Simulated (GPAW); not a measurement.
# How CaS (Oldhamite) absorbs and reflects light

Wanted: where CaS (Oldhamite) starts to absorb, how strongly, and its refractive index. The cell comes from an older database entry, whose edges can differ from later determinations, mostly by under a per cent.

Method: DFT, PBE, plane-wave PAW (GPAW data sets), scalar-relativistic, RPA, optical limit, in GPAW 26.7.0.

The database entry behind the starting cell differs from later determinations by our own check (0.1 to 0.3 % short, probably kX units), so it need not match the best structure at ambient conditions.

### 1. Starting point

Symmetry: Fm-3m, No. 225, cubic system. Conventional cell: a = 5.686 Å, b = 5.686 Å, c = 5.686 Å, α = 90.00°, β = 90.00°, γ = 90.00°. Nearest to Ca lie 6 S at 2.84 Å. Nearest to S lie 6 Ca at 2.84 Å. Farther neighbours and most contacts between anions are not listed.

### 2. Ground state

The self-consistent density comes first; it also tells whether there is a gap, which decides the occupations and the need for a Drude term.

This step: DFT, PBE, plane-wave PAW (GPAW data sets), scalar-relativistic, ground state (GPAW 26.7.0).

Input file gs.py:

```python
from ase import Atoms
from ase.dft.bandgap import bandgap
from gpaw import GPAW, PW, FermiDirac

atoms = Atoms(['Ca', 'S'],
              cell=[[0.000000000000, 2.843000000000, 2.843000000000],
                    [2.843000000000, 0.000000000000, 2.843000000000],
                    [2.843000000000, 2.843000000000, 0.000000000000]],
              scaled_positions=[[0.000000000000, 0.000000000000, 0.000000000000],
                                [0.500000000000, 0.500000000000, 0.500000000000]],
              pbc=[True, True, True])
atoms.calc = GPAW(mode=PW(500), xc='PBE', kpts={'size': (7, 7, 7), 'gamma': True},
                  occupations=FermiDirac(0.05), maxiter=150, txt='gs.txt')
print('energy (eV)', atoms.get_potential_energy())
print('Fermi level (eV)', atoms.calc.get_fermi_level())
print('valence electrons', atoms.calc.get_number_of_electrons())
print('gap (eV)', bandgap(atoms.calc, output=None)[0])
print('direct gap (eV)', bandgap(atoms.calc, direct=True, output=None)[0])
atoms.calc.write('gs.gpw')
```

Started as:

```sh
OMP_NUM_THREADS=1 python gs.py
```

Numbers of over 12 decimals in the logs are rounded to 6 here.

The program printed:

```text
__  _  _
 | _ |_)|_||  |
 |__||  | ||/\| - 26.7.0

Versions:
  Python: 3.12.14
  ASE:    3.29.0
  Numpy:  2.5.5
  Scipy:  1.18.1
  Libxc:  7.0.0

Input parameters:
  mode=PW(ecut=500.0),
  kpts=MonkhorstPack(size=(7, 7, 7), gamma=True),
  maxiter=150,
  occupations=Occupations(name='fermi-dirac', width=0.05, fixmagmom=False),
  xc=XC(name='PBE')

Diagonalizing LCAO Hamiltonian
Converting LCAO to pw mode

                S

       Ca

Atoms  # Å, Bohr magnetons
|   | symbol |        x |        y |        z |    initial magnetic moments |
| 0 |     Ca | 0.000000 | 0.000000 | 0.000000 | ( 0.0000,  0.0000,  0.0000) |
| 1 |      S | 2.843000 | 2.843000 | 2.843000 | ( 0.0000,  0.0000,  0.0000) |

Unit cell  # Å
| periodic |        x |        y |        z |  lengths |    angles |
|      yes | 0.000000 | 2.843000 | 2.843000 | 4.020609 | 60.000000 |
|      yes | 2.843000 | 0.000000 | 2.843000 | 4.020609 | 60.000000 |
|      yes | 2.843000 | 2.843000 | 0.000000 | 4.020609 | 60.000000 |

Number of symmetries: 48
Symmetry operations  # r_c * U_cc + t_c -> r_c
|    | kind |            matrix            |
|  0 |  σ   |  1, 0, 0,  1, 0,-1,  1,-1, 0 |
|  1 |  C2  |  1, 0, 0,  1,-1, 0,  1, 0,-1 |
|  2 |  E   |  1, 0, 0,  0, 1, 0,  0, 0, 1 |
|  3 |  σ   |  1, 0, 0,  0, 0, 1,  0, 1, 0 |
|  4 |  C4  |  1, 0,-1,  1, 0, 0,  1,-1, 0 |
|  5 |  S6  |  1, 0,-1,  1,-1, 0,  1, 0, 0 |
|  6 |  σ   |  1, 0,-1,  0, 1,-1,  0, 0,-1 |
|  7 |  C3  |  1, 0,-1,  0, 0,-1,  0, 1,-1 |
|  8 |  S6  |  1,-1, 0,  1, 0, 0,  1, 0,-1 |
|  9 |  C4  |  1,-1, 0,  1, 0,-1,  1, 0, 0 |
| 10 |  C3  |  1,-1, 0,  0,-1, 1,  0,-1, 0 |
| 11 |  σ   |  1,-1, 0,  0,-1, 0,  0,-1, 1 |
| 12 |  σ   |  0, 1, 0,  1, 0, 0,  0, 0, 1 |
| 13 |  C4  |  0, 1, 0,  0, 1,-1, -1, 1, 0 |
| 14 |  C3  |  0, 1, 0,  0, 0, 1,  1, 0, 0 |
| 15 |  S6  |  0, 1, 0, -1, 1, 0,  0, 1,-1 |
| 16 |  C2  |  0, 1,-1,  1, 0,-1,  0, 0,-1 |
| 17 |  σ   |  0, 1,-1,  0, 1, 0, -1, 1, 0 |
| 18 |  S4  |  0, 1,-1,  0, 0,-1,  1, 0,-1 |
| 19 |  C4  |  0, 1,-1, -1, 1, 0,  0, 1, 0 |
| 20 |  C3  |  0, 0, 1,  1, 0, 0,  0, 1, 0 |
| 21 |  σ   |  0, 0, 1,  0, 1, 0,  1, 0, 0 |
| 22 |  S6  |  0, 0, 1,  0,-1, 1, -1, 0, 1 |
| 23 |  C4  |  0, 0, 1, -1, 0, 1,  0,-1, 1 |
| 24 |  S4  |  0, 0,-1,  1, 0,-1,  0, 1,-1 |
| 25 |  C3  |  0, 0,-1,  0, 1,-1,  1, 0,-1 |
| 26 |  C2  |  0, 0,-1,  0,-1, 0, -1, 0, 0 |
| 27 |  S6  |  0, 0,-1, -1, 0, 0,  0,-1, 0 |
| 28 |  S4  |  0,-1, 1,  1,-1, 0,  0,-1, 0 |
| 29 |  C4  |  0,-1, 1,  0, 0, 1, -1, 0, 1 |
| 30 |  C2  |  0,-1, 1,  0,-1, 0,  1,-1, 0 |
| 31 |  σ   |  0,-1, 1, -1, 0, 1,  0, 0, 1 |
| 32 |  C3  |  0,-1, 0,  1,-1, 0,  0,-1, 1 |
| 33 |  S6  |  0,-1, 0,  0, 0,-1, -1, 0, 0 |
| 34 |  S4  |  0,-1, 0,  0,-1, 1,  1,-1, 0 |
| 35 |  C2  |  0,-1, 0, -1, 0, 0,  0, 0,-1 |
| 36 |  C2  | -1, 1, 0,  0, 1, 0,  0, 1,-1 |
| 37 |  S6  | -1, 1, 0,  0, 1,-1,  0, 1, 0 |
| 38 |  S4  | -1, 1, 0, -1, 0, 1, -1, 0, 0 |
| 39 |  C3  | -1, 1, 0, -1, 0, 0, -1, 0, 1 |
| 40 |  S6  | -1, 0, 1,  0, 0, 1,  0,-1, 1 |
| 41 |  C2  | -1, 0, 1,  0,-1, 1,  0, 0, 1 |
| 42 |  C3  | -1, 0, 1, -1, 1, 0, -1, 0, 0 |
| 43 |  S4  | -1, 0, 1, -1, 0, 0, -1, 1, 0 |
| 44 |  C2  | -1, 0, 0,  0, 0,-1,  0,-1, 0 |
| 45 |  i   | -1, 0, 0,  0,-1, 0,  0, 0,-1 |
| 46 |  σ   | -1, 0, 0, -1, 1, 0, -1, 0, 1 |
| 47 |  C2  | -1, 0, 0, -1, 0, 1, -1, 1, 0 |

BZ-sampling:
  Number of BZ points: 343
  Number of IBZ points: 20

  Monkhorst-Pack size: [7, 7, 7]
  Monkhorst-Pack shift: [0, 0, 0]

K-points  # in reciprocal-cell coordinates
|     |                                coordinates |     weight |
|   0 | (  0.00000000,   0.00000000,   0.00000000) | 0.00291545 |
|   1 | (  0.14285714,   0.14285714,   0.00000000) | 0.01749271 |
|   2 | (  0.14285714,   0.14285714,   0.14285714) | 0.02332362 |
|   3 | (  0.28571429,   0.14285714,   0.14285714) | 0.03498542 |
|   4 | (  0.28571429,   0.28571429,   0.00000000) | 0.01749271 |
|   5 | (  0.28571429,   0.28571429,   0.14285714) | 0.06997085 |
|   6 | (  0.28571429,   0.28571429,   0.28571429) | 0.02332362 |
|   7 | (  0.42857143,  -0.28571429,  -0.28571429) | 0.03498542 |
|   8 | (  0.42857143,   0.28571429,  -0.42857143) | 0.13994169 |
|   9 | (  0.42857143,   0.28571429,  -0.28571429) | 0.06997085 |
| ... |                                            |            |
|  19 | (  0.42857143,   0.42857143,   0.42857143) | 0.02332362 |

Plane wave coefficients: 1211
Cutoff: 500.0 eV

Spin-components: 1 (collinear spins)
Bands:           9
Projectors:      10
Spin-degeneracy: 2
Datatype:        complex128

Parallelization:
  kpt:    1
  domain: 1
  band:   1

Density:
  Valence electrons: 16.0
  Components: 1
  Grid points: [21 21 21]
  Charge: 0.0  # |e|

Potential:
  Grid points: [21 21 21]

species:
  Ca:
    name:    Calcium
    id:
    Z:       20.0
    valence: 10
    core:    10
    charge:  0.0  # [|e|]
    compensation charges:
      type: gauss
      rc: 0.37  # [Å]
      lmax: 2
    cutoffs:
      filter: 2.10  # [Å]
      core: 1.17  # [Å]
    projectors
    | kind |    occ | energy [eV] | rcut [Å] |
    |   3s |  2.000 |     -47.086 |    1.175 |
    |   4s |  2.000 |      -3.766 |    1.175 |
    |   3p |  6.000 |     -28.008 |    1.154 |
    |    p |        |      -0.797 |    1.154 |
    |    d |        |       0.000 |    0.937 |

    Using partial waves for Ca as LCAO basis

  S:
    name:    Sulfur
    id:
    Z:       16.0
    valence: 6
    core:    10
    charge:  0.0  # [|e|]
    compensation charges:
      type: gauss
      rc: 0.24  # [Å]
      lmax: 2
    cutoffs:
      filter: 1.77  # [Å]
      core: 1.66  # [Å]
    projectors
    | kind |    occ | energy [eV] | rcut [Å] |
    |   3s |  2.000 |     -17.254 |    0.974 |
    |   3p |  4.000 |      -7.008 |    0.979 |
    |    s |        |       9.957 |    0.974 |
    |    p |        |      20.203 |    0.979 |
    |    d |        |       0.000 |    0.900 |

    Using partial waves for S as LCAO basis

Reference energy: -29368.489130  # eV

eigensolver:
  PPCG
  Converge bands: occupied
  niter=2

density mixing:
  MSR1-Mixer
  Pratt-step length: 0.05
  Maximum mixing coefficient: 0.75
  Old densities: 10
  SVD Regularization: 0.005
  Good broyden scale: 1.0
  Trust region scale: 1.0
  Backstep threshold: 4.0
  History deletion threshold: 6.0
  Fourier metric: weight=20.0, sigma=0.015

occupation numbers:
  Fermi-Dirac:
    width: 0.0500  # eV

poisson solver:
  ecut: 4000.0  # eV

xc functional:
  name: PBE with 2 nearest neighbor stencil

convergence criteria:
- Maximum [total energy] change in last 3 cyles: 0.0005 eV / valence electron
- Maximum integral of absolute [dens]ity change: 0.0001 electrons / valence electron
- Maximum integral of absolute [eigenst]ate change: 4e-08 eV^2 / valence electron
maximum number of iterations: 150

SCF iterations
|iter     |      energy | eigst |  dens |
|iter:   1||  -10.502089 | +0.16 |       |
|iter:   2||  -10.525203 | -1.32 | -1.16 |
|iter:   3||  -10.506017 | -1.17 | -1.19 |
|iter:   4||  -10.434296 | -2.18 | -1.46 |
|iter:   5||  -10.441801 | -3.14 | -1.76 |
|iter:   6||  -10.442197c| -4.12 | -2.37 |
|iter:   7||  -10.442213c| -4.91 | -3.22 |
|iter:   8||  -10.442217c| -6.55 | -3.61 |
|iter:   9||  -10.442217c| -7.67c| -4.36c|

Converged in 9 steps
SCF loop duration: 4.623 s (0.514 s/step)
Energy contributions relative to reference atoms: (reference = -29368.489130)

Energy contributions:
  Kinetic:          11.055973
  Coulomb:          -8.959650
  Zero:             -0.515152
  External:          0.000000
  Xc:              -12.023389
  Entropy:          -0.000000
  Spinorbit:         0.000000
  ----------------------------
  Free energy:     -10.442217
  Extrapolated:    -10.442217

dipole moment: (-18.764004, -18.764004, -18.764004)  # |e|*Ang

Fermi level: 5.794
Eigenvalues  # (at kpt = [0.000, 0.000, 0.000])
| band index |      eig [eV] | occ [0-2] |
|          0 |       -34.955 |     2.000 |
|          1 |       -15.963 |     2.000 |
|          2 |       -15.963 |     2.000 |
|          3 |       -15.963 |     2.000 |
|          4 |        -7.105 |     2.000 |
|          5 |         4.230 |     2.000 |
|          6 |         4.230 |     2.000 |
|          7 |         4.230 |     2.000 |
|          8 |         8.412 |     0.000 |

Gap: 2.890 eV
Transition (v -> c):
  (s=0, k=0, n=7, [0.00, 0.00, 0.00]) -> (s=0, k=15, n=8, [0.43, 0.43, -0.14])
Direct/indirect transitions are different
Direct gap: 3.787 eV
Transition at: (s=0, k=15, n=7, [0.43, 0.43, -0.14])

--- standard output ---
energy (eV) -10.442217
Fermi level (eV) 5.794109
valence electrons 16.0
gap (eV) 2.890367
direct gap (eV) 3.786548
```

It took 6.2 s on 1 thread of Arm Neoverse V1, shared host; peak memory 0.13 GiB.

This step gave:

| Quantity | Value |
| --- | --- |
| energy | -10.44 eV |
| Fermi energy | 5.794 eV |
| gap on the k-mesh | 2.890 eV |
| direct gap on the mesh | 3.787 eV |
| electrons | 16 |

There is a gap, 2.89 eV on this mesh (points off the mesh can give less), so no carriers' term is needed.

### 3. Bands for the response

The response needs many more empty bands than the density does.

This step: DFT, PBE, plane-wave PAW (GPAW data sets), scalar-relativistic, bands at fixed density (GPAW 26.7.0).

Input file nscf.py:

```python
from ase.dft.bandgap import bandgap
from gpaw import GPAW, FermiDirac

calc = GPAW('gs.gpw').fixed_density(kpts={'size': (11, 11, 11), 'gamma': True}, nbands=37, convergence={'bands': 31},
                                    occupations=FermiDirac(0.001), txt='nscf.txt')
print('gap (eV)', bandgap(calc, output=None)[0])
print('direct gap (eV)', bandgap(calc, direct=True, output=None)[0])
print('top band over the Fermi level (eV)', min(calc.get_eigenvalues(kpt=k)[30] for k in range(len(calc.get_ibz_k_points()))) - calc.get_fermi_level())
calc.write('full.gpw', mode='all')
```

Started as:

```sh
OMP_NUM_THREADS=1 python nscf.py
```

The program printed:

```text
Diagonalizing LCAO Hamiltonian
Converting LCAO to pw mode
convergence criteria:
- Maximum integral of absolute [eigenst]ate change: 4e-08 eV^2 / valence electron
maximum number of iterations: 150

SCF iterations
|iter     |      energy | eigst |  dens |
|iter:   1||             | +3.56 |       |
|iter:   2||             | +1.88 |       |
|iter:   3||             | +0.12 |       |
|iter:   4||             | -0.99 |       |
|iter:   5||             | -2.32 |       |
|iter:   6||             | -3.31 |       |
|iter:   7||             | -4.40 |       |
|iter:   8||             | -5.34 |       |
|iter:   9||             | -6.51 |       |
|iter:  10||             | -7.17 |       |
|iter:  11||             | -7.74c|       |
SCF steps: 11
  __  _  _
 | _ |_)|_||  |
 |__||  | ||/\| - 26.7.0

Versions:
  Python: 3.12.14
  ASE:    3.29.0
  Numpy:  2.5.5
  Scipy:  1.18.1
  Libxc:  7.0.0

Input parameters:
  mode=PW(ecut=500.0),
  convergence={'bands': 31},
  gpts=array([21, 21, 21]),
  kpts=MonkhorstPack(size=(11, 11, 11), gamma=True),
  maxiter=150,
  nbands=37,
  occupations=Occupations(name='fermi-dirac', width=0.001, fixmagmom=False),
  parallel={},
  xc=XC(name='PBE')

--- standard output ---
gap (eV) 2.400317
direct gap (eV) 3.203351
top band over the Fermi level (eV) 25.401505
```

The job ended after 53 s (1 thread; peak memory 0.19 GiB).

Numbers from this step:

- gap on the k-mesh: 2.400 eV
- direct gap on the mesh: 3.203 eV

(Part 1 of 2 ends here.)

[Machine, clock and banner lines and Python warnings are left out of the logs.]

[Logs are printed without paths, hosts, clocks, repeated set-up lines and the standing remarks that a program may print on its own settings, such as how far it seeks lower states.]

[Hosts, paths, dates, database ids (printed as entryN), source tags and the programs' standing remarks are cut or masked in the printed files.]
